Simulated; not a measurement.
# N_Si (+1) in a 72-atom cell of Si (Fd-3m)

How does the lattice of Si (Fd-3m) respond to N_Si at charge +1, and which states lie at the filling edge? The model is a cell of 72 host atoms with 1 Si taken out and 1 N put in.

Program: an electronic-structure code. Level of theory: plane-wave PAW DFT, PBEsol; relaxation and single points of a defect supercell at fixed charge in a uniform background. Results are calculated unless marked as measured.

Report form: the programs' logs are mostly left out.

## 1. The starting structure

The cell holds 72 atoms: 71 Si and 1 N. Cell: a = 11.527 Å, b = 11.527 Å, c = 15.369 Å, α = 60.0°, β = 60.0°, γ = 60.0°. It derives from Si (space group Fd-3m). Nearest the centre at fractional (0.583, 0.583, 0.438): N35 at 0.00 Å, Si38 at 2.35 Å, Si60 at 2.35 Å, Si44 at 2.35 Å, Si36 at 2.35 Å, Si59 at 3.84 Å, Si57 at 3.84 Å, Si43 at 3.84 Å. The cell carries charge +1.

Structure file:

Known beforehand: the electronic dielectric constant, 13.29, and the static one, 13.29, computed on the host (DFPT, PBEsol).

The cell's shortest repeat is 11.5 Å.

## 2. Relaxing the atoms, PBEsol

Random displacements of about 0.05 Å break the site symmetry at the start, so that the relaxation can reach a distorted minimum if there is one. Forces are taken at one point at (¼, ¼, ¼). The cell holds 1 electron fewer than the neutral one, with a uniform background that keeps it neutral on the whole.

Input file qp1.relax/input.yaml:

```yaml
crystal:
  lattice:
    - [0.0, 2.71686156, 2.71686156]
    - [2.71686156, 0.0, 2.71686156]
    - [2.71686156, 2.71686156, 0.0]
  atoms:
    - { symbol: Si, position: [0.75, 0.75, 0.75] }
    - { symbol: Si, position: [0.5, 0.5, 0.5] }
  supercell: [3, 3, 4]
  defects: [{ substitution: { at: 34, symbol: "N" } }]
total_charge: 1
basis:
  ecutwfc: 420
  xc_grid: 2
hamiltonian:
  xc: pbesol
kpoints:
  mp_grid: { grid: [1, 1, 1], shift: [0.25, 0.25, 0.25] }
scf:
  occupations: { method: fixed }
  max_iter: 60
output:
  forces: true
  charged_corrections: { epsilon: 13.29, static_epsilon: 13.29 }
relax:
  f_tol: 0.02
  max_steps: 80
  random_displacement: { amplitude: 0.05, seed: 9385 }
checkpoint:
  write: "../qp1.relax.run"
  compress: false
  write_wavefunctions: true
  write_every: 100000
```

Command:

```console
dft run input.yaml --threads 4 --pin off --max-ram 6594MiB --backend cpu --events-out ev --progress --plain --runs-dir out
```

Elapsed: 64 s, on 4 threads of Arm Neoverse V2, shared host; peak memory 2 GiB; 4.1 min of CPU time.

Step by step:

```csv
step,energy less that of the first step (eV),largest force component (eV/Å)
1,0.0000,1.9903
2,-2.2640,0.9894
3,-2.7115,0.2262
4,-2.7265,0.0508
5,-2.7281,0.0219
6,-2.7282,0.0127
```

The atoms that moved most (Å, from the sites as typed, ahead of the random displacement, the mean shift of all atoms taken out):

```csv
atom,dx,dy,dz,length
Si38,-0.207,-0.208,0.206,0.358
Si44,-0.180,0.178,-0.191,0.317
Si60,0.175,-0.177,-0.187,0.312
Si36,0.173,0.172,0.190,0.310
Si29,-0.022,-0.080,0.089,0.122
Si13,-0.079,-0.023,0.089,0.121
Si41,-0.021,0.077,-0.079,0.112
Si57,0.075,-0.020,-0.078,0.110
```

The largest force component ends at 0.0127 eV/Å, within the tolerance of 0.02 eV/Å. The energy fell by 2.73 eV, counted from the randomly displaced start.

Neighbours of N35 at the end:

```csv
atom,distance (Å)
Si38,1.980
Si44,2.034
Si60,2.042
Si36,2.060
Si13,3.715
Si29,3.716
Si41,3.739
Si57,3.743
Si43,3.754
Si59,3.757
Si37,3.758
Si19,3.770
Si51,3.775
Si33,3.778
Si11,3.780
Si27,3.781
```

## 3. Single point on the relaxed structure

This run also reports how far each state near the gap is spread.

Input file qp1.point/input.yaml:

```yaml
crystal:
  checkpoint: "../qp1.relax.run"
  host: checkpoint
total_charge: 1
basis:
  ecutwfc: 420
  xc_grid: 2
hamiltonian:
  xc: pbesol
kpoints:
  mp_grid: { grid: [1, 1, 1], shift: [0.25, 0.25, 0.25] }
scf:
  occupations: { method: fixed }
  max_iter: 60
output:
  forces: true
  eigenvalues: true
  charged_corrections:
    epsilon: 13.29
    static_epsilon: 13.29
    defect_position: [0.583333, 0.583333, 0.4375]
  eigenstates: { localisation: true }
  populations: true
  band_densities: [{ bands: [v1, v1] }, { bands: [c1, c1] }]
  write_density: true
  write_potential: true
  volumetric_format: npy
  elf: true
checkpoint:
  read: "../qp1.relax.run"
  write: "../qp1.point.run"
  compress: false
  write_wavefunctions: false
  write_every: 100000
```

Elapsed: 15 s, on 4 threads; peak memory 1.9 GiB.

States next to the filling edge at the first k-point, on the run's own zero (eigenstates.tsv). The participation number counts the atoms that a state is spread over, of 72; bands count from 0.

```csv
spin,band,energy (eV),occupation,participation,largest share on,share
both,138,5.173,2.00,62.0,Si16,0.03
both,139,5.280,2.00,65.2,Si4,0.03
both,140,5.386,2.00,65.0,Si7,0.02
both,141,5.518,2.00,64.5,Si42,0.02
both,142,5.909,2.00,65.6,Si7,0.02
both,143,5.928,2.00,67.7,Si19,0.02
both,144,6.180,0.00,22.8,N35,0.09
both,145,6.801,0.00,64.8,Si36,0.03
both,146,7.022,0.00,69.0,Si40,0.02
both,147,7.215,0.00,67.2,Si36,0.02
both,148,7.386,0.00,41.6,Si36,0.05
```

Under PBEsol at one point at (¼, ¼, ¼), the highest filled state is spread over 68 of 72 atoms, and the lowest empty one, 0.25 eV above it, is spread over 23 of 72 atoms.

Valence electrons by atom (Löwdin), nearest atoms first, with the excess over far atoms of the same element, which can also hold differences between inequivalent host sites (the log counts sites from 0):

```csv
atom,distance from the centre (Å),electrons,excess
N35,0.01,5.675,-
Si38,1.99,3.670,-0.281
Si44,2.04,3.684,-0.267
Si60,2.04,3.687,-0.265
Si36,2.05,3.694,-0.257
Si13,3.72,3.970,0.019
Si29,3.72,3.970,0.019
Si41,3.73,3.965,0.014
```

Smooth density of the highest filled band in the ac plane at fractional y = 0.583, through the centre, with atoms of Si and N within 0.45 Å of it.

Ten steps, logarithmic in the rise over the least value, from '0' (0.00 × 1e-2 Å⁻³) to '9' (3.55 × 1e-2 Å⁻³), each cell a mean:
```
10002344321100124543101101245553
11111112233321001112333321101222
33221112233321000012343321011223
22101111111101222100111013443212
00013555321002344420000135776421
00013566643212345431000024677642
00111245654211234420111101456541
33221112222111011112343321012223
43321001233333210111233321111233
21013432113344321000000013432112
00135676420122222210000235665420
00125677642001124543111235677642
00012456542000114787301122455532
10011223332100110489840111122322
31001123455421121268851232024554
20134431234421135432112566532344
10246765211110146664323567754222
00035777520000025665422346665321
10002455420000002344310012344222
21100012233221100011222111112222
10010012344431111101233222222222
01345421233210244421011001332110
01356654211001356653100014565421
11235665420000356664200013567643
```
Columns run along a (11.5 Å), rows up along c (15.4 Å). Atoms in or near the plane, at fractional coordinates: Si at (0.25, 0.19), Si at (0.25, 0.44), Si at (0.26, 0.68), Si at (0.25, 0.94), Si at (0.59, 0.19), N at (0.58, 0.44), Si at (0.58, 0.68), Si at (0.58, 0.94), Si at (0.91, 0.19), Si at (0.91, 0.44), Si at (0.92, 0.69), Si at (0.92, 0.93).

Smooth density of the lowest empty band in the ac plane at fractional y = 0.583, through the centre, with atoms of Si and N within 0.45 Å of it.

Ten steps, logarithmic in the rise over the least value, from '_' (0.00 Å⁻³) to '@' (0.19 Å⁻³), each cell a mean:
```
__________..........________..::----::..________________________
....__________________________..::::..________________________..
..______________....::::::........::....________________________
______..................::::::::::::......______________________
______..::----::..______________........________________..______
________..::::::..________........______________________....____
__________......______....::----==::..__________________________
____________________..::::::----==--..__________________________
__________________________..........____________________________
____________________......::::------::::::....______....________
____________________..::::--============----::..____..::..______
____________________..::::::::::::::----------::..__..::::..____
....::::........____..::----::..==**####==::------::........__..
--------------::......::--======--##@@@@%%==--====--..........::
----======------::----::::--==++++--++****--::======::..::--::::
....::----::::::::::::::::..::--++++==::....::--==--....::----::
..__________..........::::::::....------::::::::--::__..::--::::
..____________....____......::::::..__............____..::--::::
____________________________..::::::..__________________..::....
....________________________..........__........____________....
------::..__________........::::----::..____........________::--
::::::::..________________......::::::::..____________________..
____________________________________......______________________
__________....::....______....::::::..__________________________
```
Columns run along a (11.5 Å), rows up along c (15.4 Å). Atoms in or near the plane, at fractional coordinates: Si at (0.25, 0.19), Si at (0.25, 0.44), Si at (0.26, 0.68), Si at (0.25, 0.94), Si at (0.59, 0.19), N at (0.58, 0.44), Si at (0.58, 0.68), Si at (0.58, 0.94), Si at (0.91, 0.19), Si at (0.91, 0.44), Si at (0.92, 0.69), Si at (0.92, 0.93).

Valence density in the ac plane at fractional y = 0.583, through the centre, with atoms of Si and N within 0.45 Å of it. It is the smooth field of the valence electrons, not physical close to the nuclei.

Ten steps, logarithmic in the rise over the least value, from '0' (0.0 e/Å³) to '9' (3.2 e/Å³), each cell a mean:
```
31123444443212245444432123455444
54334553245543345532454434454235
55544555545555445554555554555545
44454454433344444443334444454444
11234554321123445432111234554321
00023455431001345543200023455432
32123455543211245544432123454444
54434554235433345422454434554235
55554555445555445554555554555545
34444554444455555554444444454433
11234554321223444443211234554321
00024555432001245654200123555431
21123454444321246898632223454444
54334454235544446899864444554235
55544555545555545577765445555445
34444444433334555443333445544333
11234554321012345543101245554311
00124555431001245554310124555431
32223454443222244444432223444444
54444554245544445532454434554245
55544555445555445554455554555545
33444544433344444443334444454433
01234554321113445442111234554321
00124555421001345554200013455432
```
Columns run along a (11.5 Å), rows up along c (15.4 Å). Atoms in or near the plane, at fractional coordinates: Si at (0.25, 0.19), Si at (0.25, 0.44), Si at (0.26, 0.68), Si at (0.25, 0.94), Si at (0.59, 0.19), N at (0.58, 0.44), Si at (0.58, 0.68), Si at (0.58, 0.94), Si at (0.91, 0.19), Si at (0.91, 0.44), Si at (0.92, 0.69), Si at (0.92, 0.93).

## 4. One more run at this charge

The first relaxation is repeated from another random start, with a change in its input.

Input file qp1.try0/input.yaml:

```yaml
crystal:
  lattice:
    - [0.0, 2.71686156, 2.71686156]
    - [2.71686156, 0.0, 2.71686156]
    - [2.71686156, 2.71686156, 0.0]
  atoms:
    - { symbol: Si, position: [0.75, 0.75, 0.75] }
    - { symbol: Si, position: [0.5, 0.5, 0.5] }
  supercell: [3, 3, 4]
  defects: [{ substitution: { at: 34, symbol: "N" } }]
total_charge: 1
basis:
  ecutwfc: 420
  xc_grid: 2
hamiltonian:
  xc: pbesol
kpoints:
  mp_grid: { grid: [1, 1, 1], shift: [0.25, 0.25, 0.25] }
scf:
  occupations: { method: fermi_dirac, width: 0.01 }
  max_iter: 60
output:
  forces: true
  charged_corrections:
    epsilon: 13.29
    static_epsilon: 13.29
    defect_position: [0.583333, 0.583333, 0.4375]
relax:
  f_tol: 0.02
  max_steps: 40
  random_displacement: { amplitude: 0.05, seed: 9483 }
magnetization:
  spin_polarized: true
  initial_magnetization: 2
```

Run time: 3.2 min. Hardware: 4 threads; peak memory 3.3 GiB.

The change under test: free moment. Keys that steer the run, such as step limits, occupations and the start, can differ too, as the input shows.

Relaxation path:

```csv
step,energy less that of the first step (eV),largest force component (eV/Å)
1,0.0000,1.5124
2,-2.0479,0.8130
3,-2.1404,0.7595
4,-2.4614,0.3518
5,-2.4863,0.0847
6,-2.4887,0.0272
7,-2.4891,0.0112
```

The atoms that moved most (Å, from the sites as typed, ahead of the random displacement, the mean shift of all atoms taken out):

```csv
atom,dx,dy,dz,length
Si38,-0.207,-0.206,0.207,0.358
Si60,0.178,-0.180,-0.190,0.316
Si44,-0.179,0.177,-0.189,0.315
Si36,0.171,0.172,0.189,0.308
Si13,-0.080,-0.022,0.089,0.122
Si29,-0.023,-0.079,0.089,0.121
Si57,0.077,-0.020,-0.079,0.112
Si41,-0.020,0.076,-0.079,0.111
```

With the change (free moment) the relaxation ends 0.000 eV below the first, level with it.

The relaxation ends 35 meV an atom lower than the displaced start, with a largest force component of 0.011 eV/Å. No moment survives the cycle: this start ends non-magnetic.

## 5. One more run at this charge

The first relaxation is repeated from undisplaced atoms, with a change in its input.

qp1.try1/input.yaml, as its differences from qp1.try0/input.yaml of step 4:

```diff
@@ -30,5 +30,2 @@
   max_steps: 40
-  random_displacement: { amplitude: 0.05, seed: 9483 }
-magnetization:
-  spin_polarized: true
-  initial_magnetization: 2
+  escape_saddle: false
```

Run time: 54 s. Hardware: 4 threads; peak memory 1.9 GiB; 3.5 min of CPU time.

The change under test: symmetric start. Keys that steer the run, such as step limits, occupations and the start, can differ too, as the input shows.

The steps of the relaxation:

```csv
step,energy less that of the first step (eV),largest force component (eV/Å)
1,0.0000,1.1909
2,-1.2278,0.7133
3,-1.5723,0.2902
4,-1.5975,0.0402
5,-1.5997,0.0073
```

Forces are held to the 2 operations that the run works with; a distortion that breaks them can't arise in this run.

The atoms that moved most (Å):

```csv
atom,dx,dy,dz,length
Si38,-0.207,-0.207,0.205,0.358
Si44,-0.177,0.175,-0.188,0.312
Si60,0.175,-0.177,-0.188,0.312
Si36,0.173,0.173,0.190,0.310
Si29,-0.022,-0.079,0.088,0.121
Si13,-0.079,-0.022,0.088,0.121
Si41,-0.020,0.075,-0.078,0.110
Si57,0.075,-0.020,-0.078,0.110
```

With the change (symmetric start) the relaxation ends 0.000 eV above the first, level with it.

## 6. Another attempt

The same state is set up once more, with less care.

Input file qp1.try2/input.yaml:

```yaml
crystal:
  lattice:
    - [0.0, 8.15058468, 8.15058468]
    - [8.15058468, 0.0, 8.15058468]
    - [10.86744624, 10.86744624, 0.0]
  atoms:
    - { symbol: Si, position: [0.24922379, 0.24886992, 0.18843747] }
    - { symbol: Si, position: [0.16746185, 0.16725166, 0.12310574] }
    - { symbol: Si, position: [0.24961609, 0.24932109, 0.43787628] }
    - { symbol: Si, position: [0.16698556, 0.16658371, 0.37436813] }
    - { symbol: Si, position: [0.2505286, 0.25028269, 0.68691494] }
    - { symbol: Si, position: [0.16628379, 0.16599402, 0.62543603] }
    - { symbol: Si, position: [0.25135991, 0.25111814, 0.93545192] }
    - { symbol: Si, position: [0.16704746, 0.16681202, 0.87403157] }
    - { symbol: Si, position: [0.24859905, 0.58372503, 0.18842551] }
    - { symbol: Si, position: [0.16025229, 0.49868992, 0.13063827] }
    - { symbol: Si, position: [0.25487324, 0.58516384, 0.43793706] }
    - { symbol: Si, position: [0.16601626, 0.49922493, 0.37500284] }
    - { symbol: Si, position: [0.25898641, 0.58526421, 0.6783309] }
    - { symbol: Si, position: [0.16614482, 0.50034992, 0.62463965] }
    - { symbol: Si, position: [0.24580997, 0.58255961, 0.94113789] }
    - { symbol: Si, position: [0.1739947, 0.50057126, 0.86875954] }
    - { symbol: Si, position: [0.25073122, 0.91714411, 0.18621128] }
    - { symbol: Si, position: [0.16634101, 0.83367479, 0.12426517] }
    - { symbol: Si, position: [0.25534893, 0.90953486, 0.4379547] }
    - { symbol: Si, position: [0.1667424, 0.83446446, 0.37342026] }
    - { symbol: Si, position: [0.25039821, 0.91570727, 0.68760146] }
    - { symbol: Si, position: [0.16642892, 0.83389488, 0.62403076] }
    - { symbol: Si, position: [0.24995384, 0.91682137, 0.93714331] }
    - { symbol: Si, position: [0.16667346, 0.83251406, 0.87503051] }
    - { symbol: Si, position: [0.5839055, 0.24836755, 0.18844559] }
    - { symbol: Si, position: [0.49903705, 0.15981331, 0.13068779] }
    - { symbol: Si, position: [0.58532624, 0.25472757, 0.43794738] }
    - { symbol: Si, position: [0.49951803, 0.16567278, 0.37502699] }
    - { symbol: Si, position: [0.58537019, 0.2589192, 0.67830583] }
    - { symbol: Si, position: [0.50059761, 0.16589828, 0.62464812] }
[... 4 lines left out ...]
    - { symbol: "N", position: [0.58345263, 0.58348619, 0.43821695] }
[... 31 lines left out ...]
    - { symbol: Si, position: [0.91679064, 0.91668483, 0.43748135] }
    - { symbol: Si, position: [0.83353041, 0.83331311, 0.37468299] }
    - { symbol: Si, position: [0.9168054, 0.91670672, 0.68693005] }
    - { symbol: Si, position: [0.83358181, 0.8333445, 0.62434879] }
    - { symbol: Si, position: [0.91703942, 0.91688865, 0.93664591] }
    - { symbol: Si, position: [0.83410069, 0.83388069, 0.87332331] }
  host:
    repeats: [3, 3, 4]
    atoms:
      - { symbol: Si, position: [0.75, 0.75, 0.75] }
      - { symbol: Si, position: [0.5, 0.5, 0.5] }
total_charge: 1
basis:
  ecutwfc: 420
  xc_grid: 2
hamiltonian:
  xc: pbesol
kpoints:
  mp_grid: { grid: [1, 1, 1], shift: [0.25, 0.25, 0.25] }
scf:
  occupations: { method: fermi_dirac, width: 2.0 }
  max_iter: 75
output:
  forces: true
  eigenvalues: true
  charged_corrections:
    epsilon: 13.29
    static_epsilon: 13.29
    defect_position: [0.583333, 0.583333, 0.4375]
```

Run time: 2 min. Hardware: 4 threads; peak memory 4.4 GiB; 7.6 min of CPU time.

The run finished. A setting was moved off its sound value on purpose, so it serves as a test and not as the result.

The fault put into the input: a smearing of electronvolts.

What was changed: scf.occupations = {"method": "fermi_dirac", "width": 2.0} (was {"method": "fixed"}).

From the caveats of place-levels on the PBEsol run of this state at one point at (¼, ¼, ¼), each cut to its opening words:

- charge +1: how wide its charge is, is not read beside other atoms or cores, and a band state would take no correction
- charge +1: a band-filling correction moves a carrier to the host's band edge, which changes its energy by -0.097 eV
- charge +1: its alignment with the host at atomic sites is doubtful: the mean over the far sites moves by -0.0616 eV from their farther parts to their nearer, more than [...]

## 7. Outcome

```
charge                                                                 : +1
total moment                                                           : none, the run has no spin polarisation
energy gained in the first finished relaxation of this state as set up : 2.73 eV, from the randomly displaced start
largest displacement from the ideal sites                              : 0.36 Å
neighbours of N35                                                      : Si 1.98, Si 2.03, Si 2.04, Si 2.06, Si 3.72, Si 3.72, Si 3.74, Si 3.74, Si 3.75, Si 3.76, Si 3.76, Si 3.77, Si 3.77 Å
move of N35 off its site                                               : 0.02 Å
highest filled state at the first k-point                              : spread over 68 of 72 atoms
lowest empty state at the first k-point                                : 0.25 eV above it, spread over 23 of 72 atoms
```

What this shows: At charge +1 the cell relaxes by 2.73 eV from its start (a figure that depends in part on that start) in its first finished relaxation; after the last one (PBEsol) atoms stand up to 0.36 Å from the ideal sites; at the first k-point the highest filled state is spread over 68 of 72 atoms and the lowest empty one lies 0.25 eV above it. place-levels (PBEsol) holds charge +1 at 0 μB, and puts (+2/+1) at -0.02 eV (with band filling) and (+1/0) at -0.02 eV (with band filling) above the valence top, with a gap of 0.43 eV. The energy fell by 2.728 eV from the randomly displaced start; against the sites as typed, Si38 ends farthest off, by 0.36 Å, once the mean shift is taken out. Under PBEsol at one point at (¼, ¼, ¼), the place-levels run that reads this state adds a band-filling term of -0.10 eV, which it does where it finds carriers beyond a band edge of the host. With the change (free moment) the relaxation ends 0.000 eV below the first, level with it. With the change (symmetric start) the relaxation ends 0.000 eV above the first, level with it. Limits: one k-point off the zone centre stands for the whole zone; PBEsol makes the gap too small and tends to spread out bound carriers.

[Logs are printed without paths, hosts, clocks, repeated set-up lines and the standing remarks that a program may print on its own settings, such as how far it seeks lower states.]

[Hosts, paths, dates, database ids (printed as entryN), source tags and the programs' standing remarks are cut or masked in the printed files.]

[A defect's name tells the site on which it was built; relaxed atoms can leave that site.]

[For some hosts the program warned that the k-mesh of the response run may be too coarse for force constants and the static dielectric constant; such warnings are not shown here.]
